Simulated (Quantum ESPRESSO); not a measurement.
# Angle-resolved view of monolayer T-MgBr2, strain -4 %, part 3 of 4

Wanted: the bands by layer, the work function or ionisation potential, and valence spectra of monolayer T-MgBr2, strain -4 %.

Quantum ESPRESSO 7.5; DFT, PBEsol, plane waves, ultrasoft GBRV pseudopotentials, scalar-relativistic.

So far, gap on the k-mesh (eV): step 2 (relaxation) 4.89; step 3 (self-consistent run) 4.89.

### Step 5. Bands by layer

The bands are solved at chosen points on the fixed potential, and their plane-wave coefficients give each state's share by layer.

The input, bands.in:

```
&control
  calculation = 'bands'
  prefix = 'pes'
  outdir = './tmp'
  pseudo_dir = './pp'
  verbosity = 'high'
/
&system
  ibrav = 0
  nat = 3
  ntyp = 2
  ecutwfc = 40.0
  ecutrho = 200.0
  occupations = 'smearing'
  nbnd = 20
  smearing = 'fd'
  degauss = 0.00147
/
&electrons
  conv_thr = 1.8e-08
  mixing_beta = 0.3
  electron_maxstep = 120
  mixing_mode = 'local-TF'
  diago_full_acc = .true.
/
ATOMIC_SPECIES
Br 79.9040 br_pbesol_v1.4.uspp.F.UPF
Mg 24.3050 mg_pbesol_v1.4.uspp.F.UPF
CELL_PARAMETERS angstrom
 3.657599840 0.000000000 0.000000000
 -1.828799920 3.167572900 0.000000000
 0.000000000 0.000000000 18.129998190
ATOMIC_POSITIONS crystal
Br 0.333333330 0.666666670 0.585874080
Mg 0.000000000 0.000000000 0.500000000
Br 0.666666670 0.333333330 0.414125920
K_POINTS crystal
48
 0.33333333 0.33333333 0.00000000 1
 0.31666667 0.31666667 0.00000000 1
 0.30000000 0.30000000 0.00000000 1
 0.28333333 0.28333333 0.00000000 1
 0.26666667 0.26666667 0.00000000 1
 0.25000000 0.25000000 0.00000000 1
 ! [... 40 more points ...]
 0.36666667 0.26666667 0.00000000 1
 0.35000000 0.30000000 0.00000000 1
```

Launch:

```
$ OMP_NUM_THREADS=1 mpirun -n 4 pw.x -nk 4 -in bands.in > bands.out
```

Log:

```text
[banner, memory and clock lines left out]
Program PWSCF v.7.5 starts

          URL

     Atomic positions and unit cell read from directory:
     ./tmp/pes.save/

     Message from routine setup:
     using ibrav=0 with symmetry is DISCOURAGED, use correct ibrav instead

     G-vector sticks info

     bravais-lattice index     =            0
     lattice parameter (alat)  =       6.9119  a.u.
     unit-cell volume          =    1417.4808 (a.u.)^3
     number of atoms/cell      =            3
     number of atomic types    =            2
     number of electrons       =        24.00
     number of Kohn-Sham states=           20
     kinetic-energy cutoff     =      40.0000  Ry
     charge density cutoff     =     200.0000  Ry
     Exchange-correlation= SLA  PW   PSX  PSC
                           (   1   4  10   8   0   0   0)

     celldm(1)=   6.911862  celldm(2)=   0.000000  celldm(3)=   0.000000
     celldm(4)=   0.000000  celldm(5)=   0.000000  celldm(6)=   0.000000

     crystal axes: (cart. coord. in units of alat)
               a(1) = (   1.000000   0.000000   0.000000 )
               a(2) = (  -0.500000   0.866025   0.000000 )
               a(3) = (   0.000000   0.000000   4.956802 )

     reciprocal axes: (cart. coord. in units 2 pi/alat)
               b(1) = (  1.000000  0.577351 -0.000000 )
               b(2) = (  0.000000  1.154701  0.000000 )
               b(3) = (  0.000000 -0.000000  0.201743 )

     PseudoPot. # 1 for Br read from file:
     ./pp/br_pbesol_v1.4.uspp.F.UPF
     Pseudo is Ultrasoft + core correction, Zval =  7.0
     Generated by new atomic code, or converted to UPF format
     Using radial grid of  879 points,  6 beta functions with:
                l(1) =   0
                l(2) =   0
                l(3) =   1
                l(4) =   1
                l(5) =   2
                l(6) =   2
     Q(r) pseudized with  8 coefficients,  rinner =    1.200   1.200   1.200
                                                       1.200   1.200

     PseudoPot. # 2 for Mg read from file:
     ./pp/mg_pbesol_v1.4.uspp.F.UPF
     Pseudo is Ultrasoft, Zval = 10.0
     Generated by new atomic code, or converted to UPF format
     Using radial grid of  821 points,  7 beta functions with:
                l(1) =   0
                l(2) =   0
                l(3) =   0
                l(4) =   1
                l(5) =   1
                l(6) =   2
                l(7) =   2
     Q(r) pseudized with  8 coefficients,  rinner =    1.200   1.200   1.200
                                                       1.200   1.200

     atomic species   valence    mass     pseudopotential
     Br                7.00    79.90400     Br( 1.00)
     Mg               10.00    24.30500     Mg( 1.00)

     12 Sym. Ops., with inversion, found

                                    s                        frac. trans.

      isym =  1     identity

 cryst.   s( 1) = (     1          0          0      )
                  (     0          1          0      )
                  (     0          0          1      )

 cart.    s( 1) = (  1.0000000 -0.0000000  0.0000000 )
                  (  0.0000000  1.0000000  0.0000000 )
                  (  0.0000000  0.0000000  1.0000000 )

      isym =  2     180 deg rotation - cart. axis [1,0,0]

 cryst.   s( 2) = (     1          0          0      )
                  (    -1         -1          0      )
                  (     0          0         -1      )

 cart.    s( 2) = (  1.0000000  0.0000000  0.0000000 )
                  (  0.0000000 -1.0000000  0.0000000 )
                  (  0.0000000  0.0000000 -1.0000000 )

      isym =  3     120 deg rotation - cryst. axis [0,0,1]

 cryst.   s( 3) = (     0          1          0      )
                  (    -1         -1          0      )
                  (     0          0          1      )

 cart.    s( 3) = ( -0.5000000 -0.8660258  0.0000000 )
                  (  0.8660250 -0.5000000  0.0000000 )
                  (  0.0000000  0.0000000  1.0000000 )

      isym =  4     120 deg rotation - cryst. axis [0,0,-1]

 cryst.   s( 4) = (    -1         -1          0      )
                  (     1          0          0      )
                  (     0          0          1      )

 cart.    s( 4) = ( -0.5000000  0.8660258  0.0000000 )
                  ( -0.8660250 -0.5000000  0.0000000 )
                  (  0.0000000  0.0000000  1.0000000 )

      isym =  5     180 deg rotation - cryst. axis [0,1,0]

 cryst.   s( 5) = (    -1         -1          0      )
[...]
cart.    s( 5) = ( -0.5000000 -0.8660258  0.0000000 )
[...]
isym =  6     180 deg rotation - cryst. axis [1,1,0]

 cryst.   s( 6) = (     0          1          0      )
[...]
cart.    s( 6) = ( -0.5000000  0.8660258  0.0000000 )
[...]
isym =  7     inversion

 cryst.   s( 7) = (    -1          0          0      )
[...]
cart.    s( 7) = ( -1.0000000  0.0000000  0.0000000 )
[...]
isym =  8     inv. 180 deg rotation - cart. axis [1,0,0]

 cryst.   s( 8) = (    -1          0          0      )
[...]
cart.    s( 8) = ( -1.0000000 -0.0000000  0.0000000 )
[...]
isym =  9     inv. 120 deg rotation - cryst. axis [0,0,1]

 cryst.   s( 9) = (     0         -1          0      )
[...]
cart.    s( 9) = (  0.5000000  0.8660258  0.0000000 )
[...]
isym = 10     inv. 120 deg rotation - cryst. axis [0,0,-1]

 cryst.   s(10) = (     1          1          0      )
[...]
cart.    s(10) = (  0.5000000 -0.8660258  0.0000000 )
[...]
isym = 11     inv. 180 deg rotation - cryst. axis [0,1,0]

 cryst.   s(11) = (     1          1          0      )
                  (     0         -1          0      )
                  (     0          0          1      )

 cart.    s(11) = (  0.5000000  0.8660258  0.0000000 )
                  (  0.8660250 -0.5000000  0.0000000 )
                  (  0.0000000  0.0000000  1.0000000 )

      isym = 12     inv. 180 deg rotation - cryst. axis [1,1,0]

 cryst.   s(12) = (     0         -1          0      )
                  (    -1          0          0      )
                  (     0          0          1      )

 cart.    s(12) = (  0.5000000 -0.8660258  0.0000000 )
                  ( -0.8660250 -0.5000000  0.0000000 )
                  (  0.0000000  0.0000000  1.0000000 )

   Cartesian axes

     site n.     atom                  positions (alat units)
         1        Br     tau(   1) = (  -0.0000000   0.5773500   2.9040618  )
[...]
k(   10) = (   0.1833333   0.3175428   0.0000000), wk =   0.0416667
        k(   11) = (   0.1666667   0.2886753   0.0000000), wk =   0.0416667
        k(   12) = (   0.1500000   0.2598077   0.0000000), wk =   0.0416667
        k(   13) = (   0.1333333   0.2309402   0.0000000), wk =   0.0416667
        k(   14) = (   0.1166667   0.2020727   0.0000000), wk =   0.0416667
        k(   15) = (   0.1000000   0.1732052   0.0000000), wk =   0.0416667
        k(   16) = (   0.0833333   0.1443376   0.0000000), wk =   0.0416667
[...]
cryst. coord.
[...]
k(   41) = (   0.4666667   0.0666667   0.0000000), wk =   0.0416667
        k(   42) = (   0.4500000   0.1000000   0.0000000), wk =   0.0416667
        k(   43) = (   0.4333333   0.1333333   0.0000000), wk =   0.0416667
        k(   44) = (   0.4166667   0.1666667   0.0000000), wk =   0.0416667
        k(   45) = (   0.4000000   0.2000000   0.0000000), wk =   0.0416667
        k(   46) = (   0.3833333   0.2333333   0.0000000), wk =   0.0416667
        k(   47) = (   0.3666667   0.2666667   0.0000000), wk =   0.0416667
        k(   48) = (   0.3500000   0.3000000   0.0000000), wk =   0.0416667

     Dense  grid:    67703 G-vectors     FFT dimensions: (  32,  32, 160)

     Smooth grid:    48329 G-vectors     FFT dimensions: (  27,  27, 144)

     Dynamical RAM for                 wfc:       1.85 MB

     Dynamical RAM for     wfc (w. buffer):       1.85 MB

     Dynamical RAM for           str. fact:       2.07 MB

     Dynamical RAM for           local pot:       0.00 MB

     Dynamical RAM for          nlocal pot:       5.08 MB

     Dynamical RAM for                qrad:       3.03 MB

     Dynamical RAM for          rho,v,vnew:       6.85 MB

     Dynamical RAM for           G-vectors:       4.24 MB

     Dynamical RAM for          h,s,v(r/c):       0.07 MB

     Dynamical RAM for          <psi|beta>:       0.02 MB

     Dynamical RAM for                 psi:       3.70 MB

     Dynamical RAM for                hpsi:       3.70 MB

     Dynamical RAM for                spsi:       3.70 MB

     Dynamical RAM for      wfcinit/wfcrot:       3.71 MB

     Dynamical RAM for           addusdens:      54.23 MB

     The potential is recalculated from file :
     ./tmp/pes.save/charge-density

     negative rho (up, down):  8.030E-05 0.000E+00
     Starting wfcs are   13 randomized atomic wfcs +    7 random wfcs

     Band Structure Calculation
     Davidson diagonalization with overlap

     Computing kpt #:     1  of    12 on this pool

     Computing kpt #:     2  of    12 on this pool

     Computing kpt #:     3  of    12 on this pool

     Computing kpt #:     4  of    12 on this pool

     Computing kpt #:     5  of    12 on this pool
     c_bands:  1 eigenvalues not converged

     Computing kpt #:     6  of    12 on this pool
     c_bands:  2 eigenvalues not converged

     Computing kpt #:     7  of    12 on this pool
     c_bands:  2 eigenvalues not converged

     Computing kpt #:     8  of    12 on this pool

     Computing kpt #:     9  of    12 on this pool

     Computing kpt #:    10  of    12 on this pool

     Computing kpt #:    11  of    12 on this pool

     Computing kpt #:    12  of    12 on this pool
     c_bands:  1 eigenvalues not converged

     ethr =  7.50E-11,  avg # of iterations =102.6

     End of band structure calculation

          k = 0.3333 0.5774 0.0000 (  6033 PWs)   bands (ev):

   -77.2350 -44.2019 -44.2019 -44.1883 -16.5573 -16.5573  -6.6634  -6.1841
    -6.1841  -5.6391  -4.4507  -4.4507   2.8889   4.2077   4.2077   6.5844
     6.7123   6.8280   6.8280   7.2574

          k = 0.3167 0.5485 0.0000 (  6053 PWs)   bands (ev):

   -77.2350 -44.2021 -44.2016 -44.1883 -16.5750 -16.5453  -6.6931  -6.2059
    -6.1394  -5.5953  -4.5041  -4.3990   2.8861   4.1596   4.2569   6.4853
     6.6776   6.7754   6.8111   7.2772

          k = 0.3000 0.5196 0.0000 (  6069 PWs)   bands (ev):

   -77.2350 -44.2024 -44.2013 -44.1883 -16.6005 -16.5383  -6.7481  -6.2543
    -6.0318  -5.4873  -4.5628  -4.3459   2.8868   4.0899   4.3247   6.3235
     6.5358   6.5978   6.8309   7.2424

          k = 0.2833 0.4907 0.0000 (  6057 PWs)   bands (ev):

   -77.2350 -44.2025 -44.2010 -44.1883 -16.6340 -16.5370  -6.7924  -6.2960
    -5.9010  -5.3461  -4.6216  -4.2942   2.9015   4.0123   4.3894   6.1395
     6.3554   6.3818   6.8378   7.1170

          k = 0.2667 0.4619 0.0000 (  6083 PWs)   bands (ev):

   -77.2350 -44.2025 -44.2007 -44.1883 -16.6757 -16.5421  -6.8128  -6.3143
    -5.7675  -5.1879  -4.6724  -4.2462   2.9349   3.9382   4.4292   5.9046
     6.1744   6.2350   6.7331   6.9379

          k = 0.2500 0.4330 0.0000 (  6077 PWs)   bands (ev):

   -77.2350 -44.2025 -44.2003 -44.1884 -16.7252 -16.5538  -6.8064  -6.3018
    -5.6462  -5.0214  -4.7029  -4.2032   2.9877   3.8764   4.4264   5.6481
     5.9999   6.1520   6.5399   6.7140

          k = 0.2333 0.4041 0.0000 (  6079 PWs)   bands (ev):

   -77.2351 -44.2024 -44.2001 -44.1884 -16.7816 -16.5720  -6.7758  -6.2552
    -5.5494  -4.8524  -4.6989  -4.1660   3.0566   3.8316   4.3699   5.4170
     5.8274   6.0530   6.3416   6.4387

          k = 0.2167 0.3753 0.0000 (  6073 PWs)   bands (ev):

   -77.2351 -44.2022 -44.1998 -44.1885 -16.8438 -16.5962  -6.7278  -6.1739
    -5.4810  -4.6862  -4.6508  -4.1335   3.1352   3.8056   4.2585   5.2327
     5.6476   5.8819   6.1488   6.2014

          k = 0.2000 0.3464 0.0000 (  6065 PWs)   bands (ev):

[...]
5.4588   5.6959   5.8823   6.1027

          k = 0.1833 0.3175 0.0000 (  6051 PWs)   bands (ev):

[...]
5.2683   5.5624   5.6246   6.0672

          k = 0.1667 0.2887 0.0000 (  6049 PWs)   bands (ev):

[...]
5.0748   5.4028   5.5046   6.0778

          k = 0.1500 0.2598 0.0000 (  6049 PWs)   bands (ev):

[...]
4.8576   5.2550   5.4944   6.1196

          k = 0.1333 0.2309 0.0000 (  6033 PWs)   bands (ev):

[...]
4.6081   5.2010   5.4815   6.0776

          k = 0.1167 0.2021 0.0000 (  6027 PWs)   bands (ev):

[...]
4.4611   5.2267   5.4385   6.0849

          k = 0.1000 0.1732 0.0000 (  6023 PWs)   bands (ev):

[...]
4.4856   5.3057   5.3900   6.1323

          k = 0.0833 0.1443 0.0000 (  6017 PWs)   bands (ev):

[...]
4.5343   5.3834   5.4048   6.1825

[...]
k = 0.4667 0.3464 0.0000 (  6059 PWs)   bands (ev):

[...]
5.9145   6.7250   6.7591   7.2222

          k = 0.4500 0.3753 0.0000 (  6071 PWs)   bands (ev):

[...]
5.6588   6.7974   6.8156   7.3200

          k = 0.4333 0.4041 0.0000 (  6065 PWs)   bands (ev):

[...]
5.4227   6.8676   6.8908   7.2991

          k = 0.4167 0.4330 0.0000 (  6087 PWs)   bands (ev):

[...]
5.3871   6.9353   6.9739   7.2577

          k = 0.4000 0.4619 0.0000 (  6075 PWs)   bands (ev):

   -77.2350 -44.2029 -44.2005 -44.1883 -16.6320 -16.5444  -6.9711  -6.4699
    -5.5763  -5.2155  -4.5220  -4.3259   2.7004   4.0025   4.2881   5.3183
     5.6886   6.9901   7.0179   7.2306

          k = 0.3833 0.4907 0.0000 (  6069 PWs)   bands (ev):

   -77.2350 -44.2027 -44.2009 -44.1883 -16.6117 -16.5413  -6.8776  -6.3824
    -5.7916  -5.3440  -4.5449  -4.3430   2.7892   4.1210   4.2857   5.6179
     6.0277   6.9564   7.0120   7.2797

          k = 0.3667 0.5196 0.0000 (  6065 PWs)   bands (ev):

   -77.2350 -44.2024 -44.2012 -44.1883 -16.5917 -16.5416  -6.7814  -6.2934
    -5.9818  -5.4820  -4.5315  -4.3694   2.8498   4.1941   4.2288   6.0310
     6.3641   6.8602   6.9797   7.3223

          k = 0.3500 0.5485 0.0000 (  6063 PWs)   bands (ev):

   -77.2350 -44.2022 -44.2016 -44.1883 -16.5732 -16.5465  -6.6987  -6.2180
    -6.1251  -5.5940  -4.4969  -4.4054   2.8811   4.1960   4.2219   6.4124
     6.6352   6.7974   6.8952   7.2938

     XML data file, pseudopotentials, collected wavefunctions

                                        0.00s GPU  (    1343 calls)
```

Run time: 74 s. Hardware: 4 MPI ranks of Intel Xeon at 2.70GHz, shared host; 4.9 min of CPU time.

A(k,E), total over k along the path and E. Zero: valence-band maximum.

Ten even steps from '0' (0.01 eV⁻¹) to '9' (4.10 eV⁻¹), each cell a mean:
```
654355556411111355421000015666
000124434787777854334444562000
333331232033333113543333201333
000000002310100230013321233000
000000000033233100000012100000
000000000000100000000000000000
000000000000000000000000000000
000000000000000000000000000000
000000000000000000000000000000
000000000000000000000000000000
000000000000000000000000000000
000000000000000000000000000000
000000000000000000000000000000
000000001358985432100000000000
001223588897679966654444321000
766577645644334565456777667767
013421354100000033333334475310
444434420000000002311000002444
775443100000000000133100001367
444433333333333333334433344444
000000000000000000000233332000
000000000000000000000000000000
```
Columns: k along the path (Å⁻¹) from 0 to 2.71; rows upwards: E (eV) from -4.77 to 7.65.

A(k,E), top over k along the path and E. Zero: valence-band maximum.

Ten even steps from '_' (0.00 eV⁻¹) to '@' (1.41 eV⁻¹), each cell a mean:
```
====----==++======--..________::------::__________..--======
______..::--==--==++++======++**====::::--------====..______
::::::::......::..__::--------....::==--::::::::..____::::::
________________..::____..____::::____..::::......::::______
____________________::::::::::..____________......__________
________________________..__________________________________
____________________________________________________________
____________________________________________________________
____________________________________________________________
____________________________________________________________
____________________________________________________________
____________________________________________________________
____________________________________________________________
________________::--++%%@@%%++==--::..______________________
____..::::--++%%%%%%@@##**##@@@@******++==========::..______
****++++**##**--++**----------++**====++********************
__..--==::..--++--..____________----------------==**++--..__
====--------==::__________________::::....__________..======
****==------..______________________..--::__________..::++**
----------::::::::::::::::::::::::::::----==--------==------
__________________________________________..::----::::______
____________________________________________________________
```
Columns: k along the path (Å⁻¹) from 0 to 2.71; rows upwards: E (eV) from -4.77 to 7.65.

[end of part 3 of 4]

[Logs are printed without paths, hosts, clocks, repeated set-up lines and the standing remarks that a program may print on its own settings, such as how far it seeks lower states.]

[Hosts, paths, dates, database ids (printed as entryN), source tags and the programs' standing remarks are cut or masked in the printed files.]

[Maps of the electrostatic potential energy from the unnamed code leave out the sawtooth potential of an applied field or a dipole correction, so their vacuum need not be flat; work functions include it.]
